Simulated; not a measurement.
# Preparing GaN (F-43m) as a host crystal, part 2 of 2

Before any defect goes in: GaN (F-43m) at rest, and how it screens a charge.

Plane-wave PAW DFT, r2SCAN; relaxation of the host's cell and atoms; PAW set soft_1 (the session's first sound run).

So far, mean electronic dielectric tensor: step 3 (dielectric tensors of the host) 6.00.

## 5. Defect free supercell at the zone centre

Level of this step: plane-wave PAW DFT, r2SCAN; single point of the defect-free host, a test of the k-point sampling; PAW set soft_1.

The supercell is run at the zone centre, to see how far that sampling misses the dense mesh.

System of this step: GaN (F-43m). The cell holds 54 atoms: 27 Ga and 27 N. Its edges and angles: a = 9.542 Å, b = 9.542 Å, c = 9.542 Å, α = 60.0°, β = 60.0°, γ = 60.0°.

File pristine.sampling_gamma/input.yaml:

```yaml
crystal:
  lattice:
    - [0.0, 6.7472908487, 6.7472908487]
    - [6.7472908487, 0.0, 6.7472908487]
    - [6.7472908487, 6.7472908487, 0.0]
  atoms:
    - { symbol: Ga, position: [0.0, 0.0, 0.0] }
    - { symbol: "N", position: [0.0833333333, 0.0833333333, 0.0833333333] }
    - { symbol: Ga, position: [0.0, 0.0, 0.3333333333] }
    - { symbol: "N", position: [0.0833333333, 0.0833333333, 0.4166666667] }
    - { symbol: Ga, position: [0.0, 0.0, 0.6666666667] }
    - { symbol: "N", position: [0.0833333333, 0.0833333333, 0.75] }
    - { symbol: Ga, position: [0.0, 0.3333333333, 0.0] }
    - { symbol: "N", position: [0.0833333333, 0.4166666667, 0.0833333333] }
    - { symbol: Ga, position: [0.0, 0.3333333333, 0.3333333333] }
    - { symbol: "N", position: [0.0833333333, 0.4166666667, 0.4166666667] }
    - { symbol: Ga, position: [0.0, 0.3333333333, 0.6666666667] }
    - { symbol: "N", position: [0.0833333333, 0.4166666667, 0.75] }
    - { symbol: Ga, position: [0.0, 0.6666666667, 0.0] }
    - { symbol: "N", position: [0.0833333333, 0.75, 0.0833333333] }
    - { symbol: Ga, position: [0.0, 0.6666666667, 0.3333333333] }
    - { symbol: "N", position: [0.0833333333, 0.75, 0.4166666667] }
    - { symbol: Ga, position: [0.0, 0.6666666667, 0.6666666667] }
    - { symbol: "N", position: [0.0833333333, 0.75, 0.75] }
    - { symbol: Ga, position: [0.3333333333, 0.0, 0.0] }
    - { symbol: "N", position: [0.4166666667, 0.0833333333, 0.0833333333] }
    - { symbol: Ga, position: [0.3333333333, 0.0, 0.3333333333] }
    - { symbol: "N", position: [0.4166666667, 0.0833333333, 0.4166666667] }
    - { symbol: Ga, position: [0.3333333333, 0.0, 0.6666666667] }
    - { symbol: "N", position: [0.4166666667, 0.0833333333, 0.75] }
    - { symbol: Ga, position: [0.3333333333, 0.3333333333, 0.0] }
    - { symbol: "N", position: [0.4166666667, 0.4166666667, 0.0833333333] }
    - { symbol: Ga, position: [0.3333333333, 0.3333333333, 0.3333333333] }
    - { symbol: "N", position: [0.4166666667, 0.4166666667, 0.4166666667] }
    - { symbol: Ga, position: [0.3333333333, 0.3333333333, 0.6666666667] }
    - { symbol: "N", position: [0.4166666667, 0.4166666667, 0.75] }
    - { symbol: Ga, position: [0.3333333333, 0.6666666667, 0.0] }
    - { symbol: "N", position: [0.4166666667, 0.75, 0.0833333333] }
    - { symbol: Ga, position: [0.3333333333, 0.6666666667, 0.3333333333] }
    - { symbol: "N", position: [0.4166666667, 0.75, 0.4166666667] }
    - { symbol: Ga, position: [0.3333333333, 0.6666666667, 0.6666666667] }
    - { symbol: "N", position: [0.4166666667, 0.75, 0.75] }
    - { symbol: Ga, position: [0.6666666667, 0.0, 0.0] }
    - { symbol: "N", position: [0.75, 0.0833333333, 0.0833333333] }
    - { symbol: Ga, position: [0.6666666667, 0.0, 0.3333333333] }
    - { symbol: "N", position: [0.75, 0.0833333333, 0.4166666667] }
    - { symbol: Ga, position: [0.6666666667, 0.0, 0.6666666667] }
    - { symbol: "N", position: [0.75, 0.0833333333, 0.75] }
    - { symbol: Ga, position: [0.6666666667, 0.3333333333, 0.0] }
    - { symbol: "N", position: [0.75, 0.4166666667, 0.0833333333] }
    - { symbol: Ga, position: [0.6666666667, 0.3333333333, 0.3333333333] }
    - { symbol: "N", position: [0.75, 0.4166666667, 0.4166666667] }
    - { symbol: Ga, position: [0.6666666667, 0.3333333333, 0.6666666667] }
    - { symbol: "N", position: [0.75, 0.4166666667, 0.75] }
    - { symbol: Ga, position: [0.6666666667, 0.6666666667, 0.0] }
    - { symbol: "N", position: [0.75, 0.75, 0.0833333333] }
    - { symbol: Ga, position: [0.6666666667, 0.6666666667, 0.3333333333] }
    - { symbol: "N", position: [0.75, 0.75, 0.4166666667] }
    - { symbol: Ga, position: [0.6666666667, 0.6666666667, 0.6666666667] }
    - { symbol: "N", position: [0.75, 0.75, 0.75] }
basis:
  ecutwfc: 500
  xc_grid: 2
hamiltonian:
  xc: r2scan
  pseudopotentials: { kind: paw, paw: { folder: soft_1 } }
kpoints:
  mp_grid: { grid: [1, 1, 1] }
scf:
  occupations: { method: fermi_dirac, width: 0.01 }
  max_iter: 100
  lower_state_search: "off"
checkpoint:
  write: "../pristine.sampling_gamma.run"
  compress: false
  write_wavefunctions: false
  write_every: 100000
```

Run with:

```bash
dft run input.yaml --threads 32 --pin off --max-ram 84787MiB --backend cuda --events-out ev --progress --plain --runs-dir out --max-vram 78GiB
```

Numbers of over 12 decimals in the logs are rounded to 6 here.

The log of the run:

```text
[...]
GPU FFT provider: cuFFT
GPU libraries: cuBLAS 13.8.1, cuFFT 12.4.0, cuSOLVER 12.3.2
[...]
Crystal: 54 atoms, lattice volume = 614.353 Å³
Basis set: ecut = 500 eV, 15593 PW (Γ), exchange–correlation on 144×144×144 points (8 copies of the dense FFT grid, shifted against one another)
Bands: 297, of which v1, the nominal top of the filled ones, is band 243 counted from 1 (242 counted from 0)
Symmetry: 648 space group operations
[...]
k-points: 1
[...]
GPU buffer pool allocated for 373248 grid points (all kernels)
[...]
SCF iter   1: F=-112727.109717 eV  HF=-112769.737720 eV  |Δ(HF+E_count)|=         —  Δρ=1.21e-1  dr2=7.51e1  dr2_τ=8.78e0  Hψ=867
[...]
SCF iter   3: F=-112754.321215 eV  HF=-112754.503874 eV  |Δ(HF+E_count)|=    1.15e0  Δρ=1.87e-2  dr2=1.61e0  dr2_τ=1.01e-1  Hψ=342
automatic band count: iteration 3 solves 281 bands in place of 297: the levels show a gap, and the empty bands left out lie too high to hold charge; the band table lists the bands solved (type scf.n_extra_bands for more)
SCF iter   4: F=-112754.480083 eV  HF=-112754.457390 eV  |Δ(HF+E_count)|=   4.65e-2  Δρ=3.60e-3  dr2=4.91e-2  dr2_τ=2.58e-3  Hψ=342
[...]
SCF iter   9: F=-112754.489043 eV  HF=-112754.489043 eV  |Δ(HF+E_count)|=   1.21e-6  Δρ=3.75e-6  dr2=5.16e-8  dr2_τ=1.25e-9  Hψ=775
SCF 1 converged in 9 iterations: F = -112754.489043 eV  dr2 = 5.16e-8
[...]
SCF converged after 9 iterations
Free energy (F): -112754.489043 eV
[...]
Internal energy: -112754.489043 eV  (E = F + TS)
E sigma→0 (E₀):  -112754.489043 eV
Fermi energy:    10.656260 eV
[...]
```

The job ended after 1.1 s (1 × NVIDIA GB200 with 32 threads of Arm Neoverse V2, shared host; peak memory 1.2 GiB).

## 6. Defect free supercell at the quarter point

The supercell is run at one point off the zone centre, to see how far that sampling misses the dense mesh.

pristine.sampling_quarter/input.yaml, as its differences from pristine.sampling_gamma/input.yaml of step 5:

```diff
@@ -67,3 +67,3 @@
 kpoints:
-  mp_grid: { grid: [1, 1, 1] }
+  mp_grid: { grid: [1, 1, 1], shift: [0.25, 0.25, 0.25] }
 scf:
@@ -73,3 +73,3 @@
 checkpoint:
-  write: "../pristine.sampling_gamma.run"
+  write: "../pristine.sampling_quarter.run"
   compress: false
```

The log of the run:

```text
[...]
GPU FFT provider: cuFFT
GPU libraries: cuBLAS 13.8.1, cuFFT 12.4.0, cuSOLVER 12.3.2
[...]
Crystal: 54 atoms, lattice volume = 614.353 Å³
Basis set: ecut = 500 eV, 15593 PW (Γ), exchange–correlation on 144×144×144 points (8 copies of the dense FFT grid, shifted against one another)
Bands: 297, of which v1, the nominal top of the filled ones, is band 243 counted from 1 (242 counted from 0)
Symmetry: 162 space group operations
k-points: 1
[...]
GPU buffer pool allocated for 373248 grid points (all kernels)
[...]
SCF iter   1: F=-112733.044734 eV  HF=-112772.471901 eV  |Δ(HF+E_count)|=         —  Δρ=1.18e-1  dr2=7.03e1  dr2_τ=8.19e0  Hψ=936
[...]
SCF iter   9: F=-112758.556231 eV  HF=-112758.556231 eV  |Δ(HF+E_count)|=   1.26e-6  Δρ=4.00e-6  dr2=6.50e-8  dr2_τ=1.48e-9  Hψ=814
SCF 1 converged in 9 iterations: F = -112758.556231 eV  dr2 = 6.50e-8
[...]
SCF converged after 9 iterations
Free energy (F): -112758.556231 eV
[...]
Internal energy: -112758.556231 eV  (E = F + TS)
E sigma→0 (E₀):  -112758.556231 eV
Fermi energy:    10.877720 eV
[...]
```

Wall time 1.3 s (1 × NVIDIA GB200 with 32 threads); peak memory 1.4 GiB; 2.7 s of CPU time.

## 7. Outcome

| Item | Value |
| --- | --- |
| primitive cell vectors, lengths | 3.181, 3.181, 3.181 Å |
| electronic dielectric constant | 6.00 |
| static dielectric constant | 10.56 |
| gap on the k-mesh of the response run (PBEsol) | 1.70 eV |
| energy an atom at the zone centre alone less that on the dense mesh | 0.142 eV |
| energy an atom at one point at (¼, ¼, ¼) less that on the dense mesh | 0.067 eV |

**Reading.** The k-mesh can miss the band edges, so this gap is an upper bound at this level. All at zero temperature.

[Logs are printed without paths, hosts, clocks, repeated set-up lines and the standing remarks that a program may print on its own settings, such as how far it seeks lower states.]

[Hosts, paths, dates, database ids (printed as entryN), source tags and the programs' standing remarks are cut or masked in the printed files.]

[Runs of the host that timed out are not shown.]

[For some hosts the program warned that the k-mesh of the response run may be too coarse for force constants and the static dielectric constant; such warnings are not always shown.]

[The program warned that the k-mesh of a response run behind this text may be too coarse: force constants, and the static dielectric constant and all else formed from them, are not shown converged.]
